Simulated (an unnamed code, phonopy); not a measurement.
Records of electronic-structure calculations.

## ScAl3 (Pm-3m): a volume series of phonon spectra

Symmetry: Pm-3m, No. 221, cubic system. Conventional cell: a = 4.071 Å, b = 4.071 Å, c = 4.071 Å, α = 90.00°, β = 90.00°, γ = 90.00°. Nearest to Sc lie 12 Al at 2.88 Å. Nearest to Al lie 4 Sc at 2.88 Å and 8 Al at 2.88 Å. Farther neighbours are not listed.

```xyz
4
Lattice="4.0710 0.0000 0.0000 0.0000 4.0710 0.0000 0.0000 0.0000 4.0710" Properties=species:S:1:pos:R:3 pbc="T T T"
Sc    0.0000    0.0000    0.0000
Al    2.0355    0.0000    2.0355
Al    0.0000    2.0355    2.0355
Al    2.0355    2.0355    0.0000
```

| Item | Value |
| --- | --- |
| method | DFT PBEsol, scalar-relativistic, plane waves, PAW; PAW set soft_1 |
| program | unnamed code and phonopy 4.10.0 |
| settings of one run | cutoff 420 eV, 10×10×10 k-mesh, Methfessel-Paxton occupations, smearing width 0.2 eV, search for lower states off, 2×2×2 q-mesh, PAW set soft 1 |
| cost | 14 runs, 5.9 min in all on 8 threads of Arm Neoverse V1, shared host (the runs of this entry) |
| notes | The fit leaves out the electrons’ free energy, which adds to C_P and to the expansion of a metal at high temperature. |
| volume expansion coefficient at 300 K | 41.38 1e-6/K |
| isothermal bulk modulus at 300 K | 85.92 GPa |
| C_P at 300 K | 22.77 J/mol-atom/K |
| Grüneisen parameter at 300 K | 1.643 |
| mean mode Grüneisen parameter at 300 K | 1.61 |

Near room temperature ScAl3 expands by 41.4 × 10⁻⁶/K in volume by PBEsol, with C_P = 22.8 J/(mol K) per mole of atoms and B_T = 85.9 GPa. The q-mesh is coarse, and the expansion can converge slowly with it.

[Logs are printed without paths, hosts, clocks, repeated set-up lines and the standing remarks that a program may print on its own settings, such as how far it seeks lower states.]

[Hosts, paths, dates, database ids (printed as entryN), source tags and the programs' standing remarks are cut or masked in the printed files.]

[A step with changed settings may run another functional than the one named; its input shows which.]
